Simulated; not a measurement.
**Magnetic state of LiVO2 from several starts**

Aim: find out whether LiVO2 carries moments, and which collinear order costs least.

Method: PBEsol with U = 3.2 eV on V d; plane-wave spin-polarised DFT, collinear, PAW, self-consistent single point; PAW set soft_1.

## 1. The structure

It takes space group R-3m (No. 166, trigonal). The conventional cell has a = 2.837 Å, b = 2.837 Å, c = 14.773 Å, α = 90.00°, β = 90.00°, γ = 120.00°. Nearest to Li lie 6 O at 2.12 Å. V has 6 O at 1.98 Å nearest. Nearest to O lie 3 V at 1.98 Å and 3 Li at 2.12 Å. Farther neighbours and most contacts between anions are not listed.

## 2. Start 1: ferro +

The first start has every moment pointing the same way.

The input, input.yaml:

```yaml
crystal:
  lattice:
    - [1.41865, 0.8190579594, 4.9244666667]
    - [-1.41865, 0.8190579594, 4.9244666667]
    - [0.0, -1.6381159188, 4.9244666667]
  atoms:
    - { symbol: Li, position: [0.0, 0.0, 0.0] }
    - { symbol: V, position: [0.5, 0.5, 0.5], spin: 2.0 }
    - { symbol: O, position: [0.2418, 0.2418, 0.2418] }
    - { symbol: O, position: [0.7582, 0.7582, 0.7582] }
magnetization:
  spin_polarized: true
kpoints:
  mp_grid: { grid: [12, 12, 12] }
hamiltonian:
  xc: pbesol
  hubbard:
    sites: [{ species: V, l: d, u_eff: 3.2 }]
    projectors: ortho-atomic
  pseudopotentials: { kind: paw, paw: { folder: soft_1 }, xc_functional: pbe }
scf:
  occupations: { method: fermi_dirac, width: 0.05 }
checkpoint:
  write: ground.run
  compress: false
  write_wavefunctions: false
  write_every: 100000
```

The run is started by

```
dft run input.yaml --threads 4 --pin off --max-ram 8192MiB --backend cpu --events-out ev --progress --plain --runs-dir out
```

Numbers of over 12 decimals in the logs are rounded to 6 here.

Output:

```text
basis.fft_grid_basis auto: the FFT boxes are laid along the combinations [[1, 0, -1], [0, 1, -1], [0, 0, 1]] of the cell's own vectors, 2.837, 2.837 and 5.190 Å long. The dense box has 20×20×36 points. Along the cell's own vectors, as sized, it would have 36×36×36, 3.24 times as many. Of the 12 symmetry operations that the crystal satisfies within crystal.symmetry.tolerance (time reversal apart; of a slab, those that [...]
Engine: dft, aarch64-unknown-linux-gnu
Pseudopotentials: kind: paw
Pseudopotential: Li, paw, valence charge 3, recommended cutoff 420 eV (normal), soft_1/Li.paw
Pseudopotential: V, paw, valence charge 13, recommended cutoff 420 eV (normal), soft_1/V.paw
Pseudopotential: O, paw, valence charge 6, recommended cutoff 420 eV (normal), soft_1/O.paw
Functional definition: PBEsol
  exchange = pbesol_x
  correlation = pbesol_c
Crystal: 4 atoms, lattice volume = 34.332 Å³
Basis set: ecut = 420 eV, 671 PW (Γ), FFT grids on a1−a3, a2−a3, a3
Bands: 19, of which v1, the nominal top of the filled ones, is band 14 counted from 1 (13 counted from 0)
Symmetry: 12 space group operations
Space group: R-3m (ITA 166), of the structure as read, at distance tolerance 3.3e-5 Å
Magnetic group: BNS 166.97 (UNI 1327), of the structure as read, at distance tolerance 3.3e-5 Å
k-points: 189 of 1728
Non-local potential: Li, projectors of the file, l = 0: 3, l = 1: 2, l = 2: 1
Non-local potential: V, projectors of the file, l = 0: 3, l = 1: 2, l = 2: 3, l = 3: 1
Non-local potential: O, projectors of the file, l = 0: 2, l = 1: 2, l = 2: 1
PAW form: soft (Blöchl's): semilocal exchange-correlation on the pseudo side does not see the compensation charge
PAW frozen core: V, regenerated for the run's functional, and the local potential with it (the file was generated under x = pbe(κ = 0.804, μ = 0.219515), c = pbe(β = 0.066725))
PAW frozen core: O, regenerated for the run's functional, and the local potential with it (the file was generated under x = pbe(κ = 0.804, μ = 0.219515), c = pbe(β = 0.066725))
PAW one-centre angular grid: Li, 110 points (default); XC on 64 Gauss nodes
PAW one-centre angular grid: V, 590 points (default); XC on 64 Gauss nodes
PAW one-centre angular grid: O, 110 points (default); XC on 64 Gauss nodes
Initial density: superposition of atomic densities (chi_scale 0.1, normalization cell, long waves kept (reshape's long-wave potential 0.07 eV rms))
Starting moments: Σ|m| = 2 μB on 1 of 4 sites
Initial wavefunctions: pseudopotential atomic-orbital guess
Functional: x = pbesol(κ = 0.804, μ = 0.123457), c = pbesol(β = 0.046)
SCF iter   1: F=—  HF=-4211.360835 eV  |F-HF|=—  |Δ(HF+E_count)|=         —  Δρ=7.24e-2 (↑7.24e-2 ↓5.33e-2)  dr2=5.49e0  dr2_m=1.66e-1  M=2.000 μB ∫|m|=2.323 μB  β_m=1.00  ethr=3.10e-3  ⟨swp⟩=4.3  Hψ=28146  notcnv=0
preconditioner: auto → Kerker (q_TF=auto, 2.637 Å⁻¹)  [metal: Δε(μ)=0.018 eV  Ē_g=10.797 eV  σ=0.050 eV  W_gap=0.09  n_scr=10 (ndim 8)  ℏωp=26.9 eV  f_vac=0.000  D(μ)=2.05/eV (n_scr^D=22)]
spin=Collinear: Kerker preconditioning applied to the charge; magnetization (m = ρ↑ − ρ↓) channel mixes plain (no charge-response kernel on spin).
SCF iter   2: F=—  HF=-4211.108788 eV  |F-HF|=—  |Δ(HF+E_count)|=   2.52e-1  Δρ=2.59e-2 (↑2.59e-2 ↓2.36e-2)  dr2=9.34e-1  dr2_m=1.67e-2  M=2.000 μB ∫|m|=2.247 μB  β_m=0.30  ethr=3.10e-3  ⟨swp⟩=2.5  Hψ=16443  notcnv=0  defer=189
SCF iter   3: F=—  HF=-4211.222351 eV  |F-HF|=—  |Δ(HF+E_count)|=   1.14e-1  Δρ=2.02e-2 (↑2.02e-2 ↓1.49e-2)  dr2=4.02e-1  dr2_m=2.40e-2  M=2.000 μB ∫|m|=2.198 μB  β_m=0.30  ethr=3.10e-3  ⟨swp⟩=2.0  Hψ=8697  notcnv=0  defer=189
SCF iter   4: F=—  HF=-4211.285704 eV  |F-HF|=—  |Δ(HF+E_count)|=   6.34e-2  Δρ=1.26e-2 (↑1.26e-2 ↓8.41e-3)  dr2=4.66e-2  dr2_m=2.10e-2  M=2.000 μB ∫|m|=2.157 μB  β_m=0.30  ethr=1.44e-3  ⟨swp⟩=2.1  Hψ=11625  notcnv=0  defer=189
SCF iter   5: F=—  HF=-4211.373714 eV  |F-HF|=—  |Δ(HF+E_count)|=   8.80e-2  Δρ=1.13e-2 (↑1.13e-2 ↓5.93e-3)  dr2=3.04e-2  dr2_m=1.97e-2  M=2.000 μB ∫|m|=2.144 μB  β_m=0.30  ethr=1.66e-4  ⟨swp⟩=2.1  Hψ=10569  notcnv=0  defer=189
SCF iter   6: F=—  HF=-4211.441165 eV  |F-HF|=—  |Δ(HF+E_count)|=   6.75e-2  Δρ=9.51e-3 (↑9.51e-3 ↓6.27e-3)  dr2=9.65e-3  dr2_m=1.70e-2  M=2.000 μB ∫|m|=2.128 μB  β_m=0.30  ethr=1.09e-4  ⟨swp⟩=2.0  Hψ=12199  notcnv=0  defer=189
SCF iter   7: F=—  HF=-4211.496787 eV  |F-HF|=—  |Δ(HF+E_count)|=   5.56e-2  Δρ=9.95e-3 (↑9.95e-3 ↓4.44e-3)  dr2=6.24e-3  dr2_m=1.53e-2  M=2.000 μB ∫|m|=2.109 μB  β_m=0.30  ethr=3.44e-5  ⟨swp⟩=2.3  Hψ=12598  notcnv=0  defer=189
Mixer restart at iter 7: flushing history
spin-set hold released at iteration 7 (site moments contracting): the magnetisation degrees of freedom join the quasi-Newton model from the next iteration; the mixer history was flushed
SCF iter   8: F=—  HF=-4211.540177 eV  |F-HF|=—  |Δ(HF+E_count)|=   4.34e-2  Δρ=9.29e-3 (↑9.29e-3 ↓3.47e-3)  dr2=6.17e-3  dr2_m=1.20e-2  M=2.000 μB ∫|m|=2.095 μB  β_m=0.39  ethr=2.23e-5  ⟨swp⟩=1.5  Hψ=10214  notcnv=0  defer=189
SCF iter   9: F=—  HF=-4211.621049 eV  |F-HF|=—  |Δ(HF+E_count)|=   8.09e-2  Δρ=3.05e-3 (↑3.05e-3 ↓1.83e-3)  dr2=1.17e-3  dr2_m=1.38e-3  M=2.000 μB ∫|m|=2.058 μB  β_m=0.60  ethr=2.20e-5  ⟨swp⟩=2.0  Hψ=13862  notcnv=0  defer=189
[...]
SCF iter  11: F=—  HF=-4211.626462 eV  |F-HF|=—  |Δ(HF+E_count)|=   2.04e-4  Δρ=5.11e-4 (↑3.26e-4 ↓5.11e-4)  dr2=1.10e-4  dr2_m=2.45e-5  M=2.000 μB ∫|m|=2.045 μB  β_m=0.78  ethr=8.37e-7  ⟨swp⟩=2.5  Hψ=10946  notcnv=0  defer=189
SCF iter  12: F=—  HF=-4211.626517 eV  |F-HF|=—  |Δ(HF+E_count)|=   5.52e-5  Δρ=1.11e-4 (↑1.11e-4 ↓4.61e-5)  dr2=3.95e-6  dr2_m=1.19e-6  M=2.000 μB ∫|m|=2.043 μB  β_m=0.89  ethr=3.92e-7  ⟨swp⟩=2.1  Hψ=8976  notcnv=0  defer=189
SCF iter  13: F=—  HF=-4211.626520 eV  |F-HF|=—  |Δ(HF+E_count)|=   2.78e-6  Δρ=3.93e-5 (↑3.93e-5 ↓1.53e-5)  dr2=6.99e-7  dr2_m=1.29e-7  M=2.000 μB ∫|m|=2.043 μB  β_m=0.94  ethr=1.41e-8  ⟨swp⟩=1.7  Hψ=9660  notcnv=0  defer=189
SCF iter  14: F=—  HF=-4211.626520 eV  |F-HF|=—  |Δ(HF+E_count)|=   3.77e-7  Δρ=8.43e-6 (↑8.43e-6 ↓8.03e-6)  dr2=1.09e-7  dr2_m=6.99e-9  M=2.000 μB ∫|m|=2.043 μB  β_m=0.97  ethr=2.50e-9  ⟨swp⟩=2.0  Hψ=11848  notcnv=0  defer=189
SCF iter  15: F=-4211.626520 eV  HF=-4211.626520 eV  |F-HF|=1.11e-8  |Δ(HF+E_count)|=   4.10e-9  Δρ=3.49e-6 (↑3.49e-6 ↓2.74e-6)  dr2=2.21e-8  dr2_m=6.29e-10  M=2.000 μB ∫|m|=2.043 μB  ethr=3.57e-10  ⟨swp⟩=2.0  Hψ=13988  notcnv=0
SCF 1 converged in 15 iterations: F = -4211.626520 eV  dr2 = 2.21e-8
  greatest PAW one-centre occupation: 1.000 electrons in one spin orbital (limit 2), on the Li atom at site 0 (counted from 0), in its partial waves of l = 0
Symmetry: 4 space group operations
k-points: 476 of 1728
Initial density: read from a saved state, or passed on in memory by an earlier SCF of this step, an earlier step, the calling program or the single point that the run made first
Starting moments: Σ|m| = 2 μB on 1 of 4 sites; this step starts from the density that it was given
Initial wavefunctions: those read from a saved state, or passed on in memory by an earlier step or the calling program
iter 1 solved again at ethr=8.19e-11 eV; its pass at ethr=3.57e-6 eV (dr2=2.29e-8 eV) is discarded
SCF iter   1: F=—  HF=-4211.626520 eV  |F-HF|=—  |Δ(HF+E_count)|=         —  Δρ=3.56e-6 (↑3.56e-6 ↓2.82e-6)  dr2=2.29e-8  dr2_m=6.29e-10  M=2.000 μB ∫|m|=2.043 μB  ethr=8.19e-11  ⟨swp⟩=1.0  Hψ=97314  notcnv=0
preconditioner: auto → none  [insulator: Δε(μ)=1.616 eV  Ē_g=11.997 eV  σ=0.050 eV  W_gap=1.00  n_scr=10 (ndim 8)  ℏωp=26.9 eV  f_vac=0.000  D(μ)=0.00/eV (n_scr^D=0)  ε∞_Penn≈6.0]
SCF iter   2: F=—  HF=-4211.626522 eV  |F-HF|=—  |Δ(HF+E_count)|=   1.77e-6  Δρ=1.16e-4 (↑1.16e-4 ↓7.74e-5)  dr2=1.15e-5  dr2_m=2.19e-7  M=2.000 μB ∫|m|=2.043 μB  ethr=3.57e-6  ⟨swp⟩=1.0  Hψ=69837  notcnv=0
SCF iter   3: F=—  HF=-4211.626520 eV  |F-HF|=—  |Δ(HF+E_count)|=   1.78e-6  Δρ=1.27e-5 (↑1.27e-5 ↓7.32e-6)  dr2=1.58e-7  dr2_m=3.56e-9  M=2.000 μB ∫|m|=2.043 μB  ethr=5.16e-8  ⟨swp⟩=1.0  Hψ=39984  notcnv=0
SCF iter   4: F=-4211.626520 eV  HF=-4211.626520 eV  |F-HF|=2.87e-10  |Δ(HF+E_count)|=   5.20e-9  Δρ=8.83e-7 (↑7.01e-7 ↓8.83e-7)  dr2=5.16e-10  dr2_m=5.31e-11  M=2.000 μB ∫|m|=2.043 μB  ethr=3.57e-10  ⟨swp⟩=1.0  Hψ=39984  notcnv=0
an SCF along what the orbitals of the run's state read of its open shells (or to have them read: on a GPU, or by another smearing), with 8 of the crystal's symmetry operations given up (476 k-points in place of 189), reached no lower state that the run goes on to. This is no proof of a minimum
SCF converged after 15 iterations
Magnetization: 2.0000 μB (15.0000 up, 13.0000 down)
Absolute magnetization: 2.0444 μB (∫|ρ↑−ρ↓|, with the PAW one-centre terms)
Spin contamination: 0.0104 ħ² per cell (⟨S²⟩ above its minimum at these occupations)
Per-site moments (μB) at R_I (Å): [(-0.000810369, 0.876213), (1.497794, 0.816236), (0.018268, 0.816236), (0.018268, 0.816236)]
Free energy (F): -4211.626520 eV
Harris-Foulkes:  -4211.626520 eV  (|F-HF|=1.11e-8)
Internal energy: -4211.626520 eV  (E = F + TS)
E sigma→0 (E₀):  -4211.626520 eV
Entropy (-TS):   -0.000000 eV (-0.000 meV/atom)
Fermi energy:    11.937057 eV
--- Per-component energies (eV) ---
  E_band       = -264.059804
  E_kinetic    = 654.674076
  E_local      = -2173.311056  (includes V_loc(G=0)·N_el)
  E_nonlocal   = 169.730637
  E_hartree    = 871.371048
  E_xc         = -266.629287
  E_vxc        = -340.937809  (∫ρ·V_xc dr)
  E_hubbard    = 1.901595  (on-site DFT+U / exact-exchange correction)
  E_vhub       = -1.596402  (the Hubbard potential's part of the band-sum identity)
  E_paw        = -1436.525200  (= ΣΔE_a)
  E_vpaw       = -315.360757  (= ΣTr[D̂ρ^β])
  E_aug_tail   = 0.002793  (compensation charges beyond the density's cutoff)
  E_ewald      = -2033.061380
  E_core_change = 0.220255  (= ΣΔE_core)
  E_smearing   = -0.000000  (= −TS)
  E_closure    = 0.000000  (closes the sum)
  Σ components = -4211.626520   (vs F -4211.626520, Δ=0.00e0)
Occupation matrices written to <dir>
```

Run time: 43 s. Hardware: 4 threads of Arm Neoverse V1, shared host; peak memory 1.8 GiB; 2.7 min of CPU time.

Site moment by atom:

```tsv
atom	site moment (μB)
Li1	0.00
V2	1.50
O3	0.02
O4	0.02
```

The run ends ferromagnetic, with moments up to 1.50 μB.

## 3. Run 2 (antiferro q=(0,0,1/2) +−)

Wavevectors q are in fractions of the reciprocal vectors of the first cell as typed.

Opposed moments come next; the k mesh has the same density, so that energies compare.

The shells start from the occupation matrices of the lowest run so far, in the hope that the orders share one orbital state.

This order needs a doubled cell of 8 atoms.

The input, input.yaml:

```yaml
crystal:
  lattice:
    - [1.41865, 0.8190579594, 4.9244666667]
    - [-1.41865, 0.8190579594, 4.9244666667]
    - [0.0, -3.2762318376, 9.8489333334]
  atoms:
    - { symbol: Li, position: [0.0, 0.0, 0.0] }
    - { symbol: Li, position: [0.0, 0.0, 0.5] }
    - { symbol: V, position: [0.5, 0.5, 0.25], spin: 2.0 }
    - { symbol: V, position: [0.5, 0.5, 0.75], spin: -2.0 }
    - { symbol: O, position: [0.2418, 0.2418, 0.1209] }
    - { symbol: O, position: [0.2418, 0.2418, 0.6209] }
    - { symbol: O, position: [0.7582, 0.7582, 0.3791] }
    - { symbol: O, position: [0.7582, 0.7582, 0.8791] }
magnetization:
  spin_polarized: true
kpoints:
  mp_grid: { grid: [12, 12, 6] }
hamiltonian:
  xc: pbesol
  hubbard:
    occupation_matrices:
      a1_more:
        matrix:
          - [0.1834, 0.0, 0.0, 0.0, 0.0]
          - [0.0, 0.5521, 0.0, 0.0, 0.3466]
          - [0.0, 0.0, 0.5521, 0.3466, 0.0]
          - [0.0, 0.0, 0.3466, 0.6858, 0.0]
          - [0.0, 0.3466, 0.0, 0.0, 0.6858]
      a1_less:
        matrix:
          - [0.0989, 0.0, 0.0, 0.0, 0.0]
          - [0.0, 0.1737, 0.0, 0.0, -0.0624]
          - [0.0, 0.0, 0.1737, -0.0624, 0.0]
          - [0.0, 0.0, -0.0624, 0.1346, 0.0]
          - [0.0, -0.0624, 0.0, 0.0, 0.1346]
    sites:
      - { site: 2, l: d, u_eff: 3.2, starting_ns: [{ spin: up, occupation_matrix: a1_more }, { spin: down, occupation_matrix: a1_less }] }
      - { site: 3, l: d, u_eff: 3.2, starting_ns: [{ spin: up, occupation_matrix: a1_less }, { spin: down, occupation_matrix: a1_more }] }
    projectors: ortho-atomic
  pseudopotentials: { kind: paw, paw: { folder: soft_1 }, xc_functional: pbe }
scf:
  occupations: { method: fermi_dirac, width: 0.05 }
  lower_state_search: "off"
checkpoint:
  write: ground.run
  compress: false
  write_wavefunctions: false
  write_every: 100000
```

Output:

```text
[...]
Crystal: 8 atoms, lattice volume = 68.664 Å³
Basis set: ecut = 420 eV, 1341 PW (Γ), FFT grids on a1−a2, a2, −a1−a2+a3
Bands: 38, of which v1, the nominal top of the filled ones, is band 28 counted from 1 (27 counted from 0)
Symmetry: 4 space group operations
[...]
k-points: 242 of 864
[...]
Starting moments: Σ|m| = 4 μB on 2 of 8 sites
Starting magnetic order: antiferromagnet; a translation exchanges its spin sublattices: spin-degenerate at every k-point
[...]
SCF iter   1: F=—  HF=-8423.874169 eV  |F-HF|=—  |Δ(HF+E_count)|=         —  Δρ=6.40e-2 (↑6.40e-2 ↓6.40e-2)  dr2=8.46e0  dr2_m=6.02e-1  M=0.000 μB ∫|m|=4.040 μB  β_m=1.00  ethr=3.10e-3  ⟨swp⟩=5.5  Hψ=30804  notcnv=0  defer=43
[...]
spin=Collinear: Resta preconditioning applied to the charge; magnetization (m = ρ↑ − ρ↓) channel mixes plain (no charge-response kernel on spin).
SCF iter   2: F=—  HF=-8423.284260 eV  |F-HF|=—  |Δ(HF+E_count)|=   5.90e-1  Δρ=2.70e-2 (↑2.70e-2 ↓2.70e-2)  dr2=1.44e0  dr2_m=2.96e-2  M=0.000 μB ∫|m|=3.955 μB  β_m=1.00  ethr=3.10e-3  ⟨swp⟩=2.0  Hψ=18928  notcnv=0  defer=438
[...]
SCF iter  16: F=-8423.381708 eV  HF=-8423.381708 eV  |F-HF|=3.37e-8  |Δ(HF+E_count)|=   6.15e-7  Δρ=6.31e-6 (↑6.31e-6 ↓6.31e-6)  dr2=1.59e-8  dr2_m=1.35e-8  M=0.000 μB ∫|m|=3.858 μB  ethr=1.79e-10  ⟨swp⟩=2.3  Hψ=17004  notcnv=0
SCF 1 converged in 16 iterations: F = -8423.381708 eV  dr2 = 1.59e-8
[...]
SCF converged after 16 iterations
Magnetization: 0.0000 μB (28.0000 up, 28.0000 down)
Absolute magnetization: 3.8744 μB (∫|ρ↑−ρ↓|, with the PAW one-centre terms)
[...]
Per-site moments (μB) at R_I (Å): [(3.595269622296635e-17, 0.876213), (-3.498870749290922e-17, 0.876213), (1.430253, 0.816236), (-1.430253, 0.816236), (-0.00431363, 0.816236), (0.00431363, 0.816236), (-0.00431363, 0.816236), (0.00431363, 0.816236)]
Free energy (F): -8423.381708 eV
[...]
Internal energy: -8423.381708 eV  (E = F + TS)
E sigma→0 (E₀):  -8423.381708 eV
Entropy (-TS):   -0.000000 eV (-0.000 meV/atom)
Fermi energy:    11.689447 eV
[...]
--- Specified on-site occupations, and those of the state reported ---
  electrons in the specified blocks: 6.7494 specified, 6.7490 found
  site 3 (l=d) ↓: largest change of an orbital's occupation 0.1991; electrons 2.6592 specified, 2.6104 found; spectral distance 0.0321
  site 2 (l=d) ↑: largest change of an orbital's occupation 0.1991; electrons 2.6592 specified, 2.6104 found; spectral distance 0.0321
[...]
Occupation matrices written to <dir>
```

Run time: 17 s. Hardware: 4 threads; peak memory 1.1 GiB.

Site moment by atom:

```tsv
atom	site moment (μB)
Li1	0.00
Li2	0.00
V3	1.43
V4	-1.43
O5	0.00
O6	0.00
O7	0.00
O8	0.00
```

The run ends antiferromagnetic, with moments up to 1.43 μB, 16.1 meV an atom below the first run in free energy.

## 4. Run 3 (antiferro q=(1/2,1/2,1/2) +−)

A self-consistent run from these starting moments shows which magnetic state they lead to.

To compare like with like, the orbital state of the lowest run so far is carried over.

This order needs a doubled cell of 8 atoms.

This run holds the same structure in another cell (a 5.190 → 10.380 Å, b 5.190 → 9.984 Å, c 10.380 → 9.984 Å, α 31.7 → 16.3°, β 31.7 → 15.9°, γ 31.7 → 15.9°).

The input, input.yaml:

```yaml
crystal:
  lattice:
    - [2.8373, 1.6381159188, 9.8489333334]
    - [0.0, 1.6381159188, 9.8489333334]
    - [1.41865, -0.8190579594, 9.8489333334]
  atoms:
    - { symbol: Li, position: [0.0, 0.0, 0.0] }
    - { symbol: Li, position: [0.5, 0.0, 0.0] }
    - { symbol: V, position: [0.75, 0.5, 0.5], spin: 2.0 }
    - { symbol: V, position: [0.25, 0.5, 0.5], spin: -2.0 }
    - { symbol: O, position: [0.8791, 0.2418, 0.2418] }
    - { symbol: O, position: [0.3791, 0.2418, 0.2418] }
    - { symbol: O, position: [0.6209, 0.7582, 0.7582] }
    - { symbol: O, position: [0.1209, 0.7582, 0.7582] }
magnetization:
  spin_polarized: true
kpoints:
  mp_grid: { grid: [6, 12, 12] }
hamiltonian:
  xc: pbesol
  hubbard:
    occupation_matrices:
      a1_more:
        matrix:
          - [0.1982, 0.0, 0.1011, 0.1413, 0.0]
          - [0.0, 0.5668, 0.0, 0.0, 0.3496]
          - [0.1011, 0.0, 0.5333, 0.323, 0.0]
          - [0.1413, 0.0, 0.323, 0.6418, 0.0]
          - [0.0, 0.3496, 0.0, 0.0, 0.6704]
      a1_less:
        matrix:
          - [0.1201, 0.0, 0.0085, -0.0031, 0.0]
          - [0.0, 0.1959, 0.0, 0.0, -0.0602]
          - [0.0085, 0.0, 0.1764, -0.0608, 0.0]
          - [-0.0031, 0.0, -0.0608, 0.1363, 0.0]
          - [0.0, -0.0602, 0.0, 0.0, 0.1353]
    sites:
      - { site: 2, l: d, u_eff: 3.2, starting_ns: [{ spin: up, occupation_matrix: a1_more }, { spin: down, occupation_matrix: a1_less }] }
      - { site: 3, l: d, u_eff: 3.2, starting_ns: [{ spin: up, occupation_matrix: a1_less }, { spin: down, occupation_matrix: a1_more }] }
    projectors: ortho-atomic
  pseudopotentials: { kind: paw, paw: { folder: soft_1 }, xc_functional: pbe }
scf:
  occupations: { method: fermi_dirac, width: 0.05 }
  lower_state_search: "off"
checkpoint:
  write: ground.run
  compress: false
  write_wavefunctions: false
  write_every: 100000
```

Output:

```text
Warning: crystal.symmetry: narrowed to the stabiliser of the occupation matrices — unitary ops 12 → 4, anti-unitary 12 → 4; lowered by the specified shells (site 2, l: d), (site 3, l: d); largest admitted image defect 1.1e-15, smallest excluded 2.1e-1 — at a splitting's scale: the group the occupation matrices' own texture admits
[...]
Crystal: 8 atoms, lattice volume = 68.664 Å³
[...]
Free energy (F): -8423.255316 eV
[...]
Internal energy: -8423.255316 eV  (E = F + TS)
E sigma→0 (E₀):  -8423.255316 eV
Entropy (-TS):   -0.000000 eV (-0.000 meV/atom)
Fermi energy:    11.939269 eV
[...]
--- Specified on-site occupations, and those of the state reported ---
  electrons in the specified blocks: 6.7490 specified, 6.7502 found
[...]
Occupation matrices written to <dir>
[key lines of the parts left out:]
SCF converged after 16 iterations
Magnetization: 0.0000 μB (28.0000 up, 28.0000 down)
```

Wall time 19 s (4 threads); peak memory 1.1 GiB.

Site moment by atom:

```tsv
atom	site moment (μB)
Li1	0.00
Li2	0.00
V3	1.50
V4	-1.50
O5	-0.02
O6	0.02
O7	-0.02
O8	0.02
```

The run ends antiferromagnetic, with moments up to 1.50 μB, 0.284 meV an atom below the first run in free energy.

[end of part 1 of 2]

[Logs and program files are shortened in this print: banners, set-up blocks, solver, clock and traceback lines can be left out without a mark of their own.]

[Logs are printed without paths, hosts, clocks, repeated set-up lines and the standing remarks that a program may print on its own settings, such as how far it seeks lower states.]

[Hosts, paths, dates, database ids (printed as entryN), source tags and the programs' standing remarks are cut or masked in the printed files.]

[Where a cell is said to come from a database of computed structures, the database is the Materials Project.]
